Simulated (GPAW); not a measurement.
**LaCrGe3: parallel, opposed and spinless runs**

A self-consistent run ends on one state, which hangs on the start. Several orders of LaCrGe3 are started in GPAW and their energies compared.

Method: PBE; plane waves with GPAW's PAW setups, scalar-relativistic, in GPAW 26.7.0.

Experimental background.

“Magnetic fluctuations in the itinerant ferromagnet LaCrGe3 studied by 139La NMR” (2019, arxiv:1906.00249) quotes from earlier work for LaCrGe3, hexagonal BaNiO3-type (earlier literature measurement): moment (ordered Cr moment along c from neutron diffraction) 1.22 μB.

Report form: the programs' logs are mostly left out.

**1. The structure**

The structure is hexagonal, space group P6_3/mmc (No. 194). The conventional cell has a = 6.200 Å, b = 6.200 Å, c = 5.766 Å, α = 90.00°, β = 90.00°, γ = 120.00°. Nearest to La lie 12 Ge at 3.11 to 3.25 Å. Nearest to Cr lie 6 Ge at 2.53 Å. Nearest to Ge lie 2 Cr at 2.53 Å and 2 Ge at 2.60 Å and 4 La at 3.11 to 3.25 Å. Farther neighbours are not listed.

Coordinates:

```cif
data_structure
_symmetry_space_group_name_H-M 'P 1'
_symmetry_Int_Tables_number 1
_cell_length_a 6.2004
_cell_length_b 6.2004
_cell_length_c 5.7660
_cell_angle_alpha 90.000
_cell_angle_beta 90.000
_cell_angle_gamma 120.000
_cell_volume 191.98
loop_
_atom_site_label
_atom_site_type_symbol
_atom_site_fract_x
_atom_site_fract_y
_atom_site_fract_z
_atom_site_occupancy
La1 La 0.33333 0.66667 0.75000 1
La2 La 0.66667 0.33333 0.25000 1
Cr3 Cr 0.00000 0.00000 0.00000 1
Cr4 Cr 0.00000 0.00000 0.50000 1
Ge5 Ge 0.19335 0.38670 0.25000 1
Ge6 Ge 0.80665 0.19335 0.75000 1
Ge7 Ge 0.61330 0.80665 0.25000 1
Ge8 Ge 0.80665 0.61330 0.75000 1
Ge9 Ge 0.19335 0.80665 0.25000 1
Ge10 Ge 0.38670 0.19335 0.75000 1
```

**2. Run 1 (ferro ++)**

Parallel moments need no larger cell; this start tests for a ferromagnetic state only.

The input, order1.py:

```python
import json
import numpy as np
from ase import Atoms
from ase.parallel import paropen, parprint
from gpaw import GPAW

atoms = Atoms(['La', 'La', 'Cr', 'Cr', 'Ge', 'Ge', 'Ge', 'Ge', 'Ge', 'Ge'],
    cell=[[6.2004, 0.0, 0.0],
         [-3.1002, 5.36970391, 0.0],
         [0.0, 0.0, 5.766]],
    scaled_positions=[[0.33333333, 0.66666667, 0.75],
         [0.66666667, 0.33333333, 0.25],
         [0.0, 0.0, 0.0],
         [0.0, 0.0, 0.5],
         [0.19335, 0.3867, 0.25],
         [0.80665, 0.19335, 0.75],
         [0.6133, 0.80665, 0.25],
         [0.80665, 0.6133, 0.75],
         [0.19335, 0.80665, 0.25],
         [0.3867, 0.19335, 0.75]],
    pbc=True,
    magmoms=[0.0, 0.0, 2.5, 2.5, 0.0, 0.0, 0.0, 0.0, 0.0, 0.0])
atoms.calc = GPAW(mode={'name': 'pw', 'ecut': 700},
    xc='PBE',
    kpts={'size': (6, 6, 6), 'gamma': True},
    occupations={'name': 'fermi-dirac', 'width': 0.05},
    convergence={'density': 1e-05, 'energy': 1e-05},
    maxiter=200,
    symmetry={'tolerance': 1e-4},
    txt='order1.txt')
e = atoms.get_potential_energy(force_consistent=True)
res = {'free_energy': e, 'energy_sigma0': atoms.get_potential_energy(), 'fermi_energy': atoms.calc.get_fermi_level()}
res['moments'] = atoms.get_magnetic_moments().tolist()
res['total'] = atoms.get_magnetic_moment()
parprint('site moments (muB):', np.round(res['moments'], 3))
parprint(f"total moment: {res['total']:.3f} muB")
parprint(f'free energy: {e:.6f} eV')
atoms.calc.write('order1.gpw')
with paropen('results.json', 'w') as f:
    json.dump(res, f)
```

The run is started by

```bash
$ OMP_NUM_THREADS=1 mpirun -n 4 gpaw python order1.py > order1.log
```

Run time: 3.8 min. Hardware: 4 MPI ranks of Arm Neoverse V1, shared host; peak memory 1.8 GiB; 15 min of CPU time.

Spin moment in the augmentation sphere by atom:

```
atom  spin moment in the augmentation sphere (μB)
 La1                                        -0.04
 La2                                        -0.04
 Cr3                                         1.56
 Cr4                                         1.56
 Ge5                                        -0.03
 Ge6                                        -0.03
 Ge7                                        -0.03
 Ge8                                        -0.03
 Ge9                                        -0.03
Ge10                                        -0.03
```

This step gave:

- magnetization: 2.740 μB
- final state: ferromagnetic

After 19 cycles the largest moment stands at 1.56 μB.

**3. Run 2 (antiferro +-)**

Another pattern of signs weighs the neighbour shells otherwise.

order2.py is the script of step 2 with these lines changed:

```diff
@@ -21,3 +21,3 @@
     pbc=True,
-    magmoms=[0.0, 0.0, 2.5, 2.5, 0.0, 0.0, 0.0, 0.0, 0.0, 0.0])
+    magmoms=[0.0, 0.0, 2.5, -2.5, 0.0, 0.0, 0.0, 0.0, 0.0, 0.0])
 atoms.calc = GPAW(mode={'name': 'pw', 'ecut': 700},
@@ -29,3 +29,3 @@
     symmetry={'tolerance': 1e-4},
-    txt='order1.txt')
+    txt='order2.txt')
 e = atoms.get_potential_energy(force_consistent=True)
@@ -37,3 +37,3 @@
 parprint(f'free energy: {e:.6f} eV')
-atoms.calc.write('order1.gpw')
+atoms.calc.write('order2.gpw')
 with paropen('results.json', 'w') as f:
```

The run is started by

```bash
$ OMP_NUM_THREADS=1 mpirun -n 4 gpaw python order2.py > order2.log
```

The job ended after 5.1 min (4 MPI ranks; peak memory 1.8 GiB).

Spin moment in the augmentation sphere by atom:

| atom | spin moment in the augmentation sphere (μB) |
| --- | --- |
| La1 | 0.00 |
| La2 | 0.00 |
| Cr3 | 1.76 |
| Cr4 | -1.76 |
| Ge5 | 0.00 |
| Ge6 | 0.00 |
| Ge7 | 0.00 |
| Ge8 | 0.00 |
| Ge9 | 0.00 |
| Ge10 | 0.00 |

This step gave:

* magnetization: 0 μB
* final state: antiferromagnetic

It lies 88.0 meV a seeded atom over the first start, and its largest moment is 1.76 μB against 1.56 μB.

**4. Run 3 (no spin polarisation)**

A run without seeds gives the energy of the state without moments.

nospin.py is the script of step 3 with these lines changed:

```diff
@@ -20,4 +20,3 @@
          [0.3867, 0.19335, 0.75]],
-    pbc=True,
-    magmoms=[0.0, 0.0, 2.5, -2.5, 0.0, 0.0, 0.0, 0.0, 0.0, 0.0])
+    pbc=True)
 atoms.calc = GPAW(mode={'name': 'pw', 'ecut': 700},
@@ -29,11 +28,7 @@
     symmetry={'tolerance': 1e-4},
-    txt='order2.txt')
+    txt='nospin.txt')
 e = atoms.get_potential_energy(force_consistent=True)
 res = {'free_energy': e, 'energy_sigma0': atoms.get_potential_energy(), 'fermi_energy': atoms.calc.get_fermi_level()}
-res['moments'] = atoms.get_magnetic_moments().tolist()
-res['total'] = atoms.get_magnetic_moment()
-parprint('site moments (muB):', np.round(res['moments'], 3))
-parprint(f"total moment: {res['total']:.3f} muB")
 parprint(f'free energy: {e:.6f} eV')
-atoms.calc.write('order2.gpw')
+atoms.calc.write('nospin.gpw')
 with paropen('results.json', 'w') as f:
```

The run is started by

```bash
$ OMP_NUM_THREADS=1 mpirun -n 4 gpaw python nospin.py > nospin.log
```

It took 2 min on 4 MPI ranks; peak memory 1.5 GiB.

This step gave:

| Property | Result |
| --- | --- |
| final state | non-magnetic (no spin polarisation) |

It lies 208 meV a seeded atom over the first start.

**5. Ranking**

These are free energies at a smearing of 0.05 eV, so its entropy term is in the differences. They are divided by the number of seeded atoms, so that cells of unlike size compare.

Orders:

```
               start        final state  typed order kept  energy over the lowest (meV a seeded atom)  largest site moment (μB)  net moment (μB a primitive cell)  mesh matched  CPU time (s)
            ferro ++      ferromagnetic               yes                                           0                     1.562                              2.74           yes         909.1
        antiferro +-  antiferromagnetic               yes                                       88.04                     1.756                                 0           yes          1222
no spin polarisation       non-magnetic                 -                                       208.2                         0                                 0           yes         487.3
```

**6. Results**

| Quantity | Value |
| --- | --- |
| lowest state found | ferromagnetic (typed ferro ++) |
| largest site moment | 1.56 μB |
| next state | antiferromagnetic, 88.0 meV a seeded atom higher |
| energy gained by spin polarisation | 208 meV a seeded atom |

The lowest state found is ferromagnetic, reached from the start ferro ++, with moments up to 1.56 μB. The next state costs 88 meV a seeded atom. This is the lowest of 3 finished starts, no proof of the ground state. Computed site moments are spin alone, inside the augmentation sphere; measured ones also hold the orbital part and what lies outside the sphere, and fluctuations can lower them.

Calculation against experiment:

```
        quantity  measured             PBE
moment (Cr) (μB)      1.22  1.56 (+28.0 %)
```

Measured values from arxiv:1906.00249 (2019).

How well it matches: The moment is off by +28.0 %. No cell relaxation is part of this session.

[Logs and program files are shortened in this print: banners, set-up blocks, solver, clock and traceback lines can be left out without a mark of their own.]

[Logs are printed without paths, hosts, clocks, repeated set-up lines and the standing remarks that a program may print on its own settings, such as how far it seeks lower states.]

[Hosts, paths, dates, database ids (printed as entryN), source tags and the programs' standing remarks are cut or masked in the printed files.]

[Where a cell is said to come from a database of computed structures, the database is the Materials Project.]
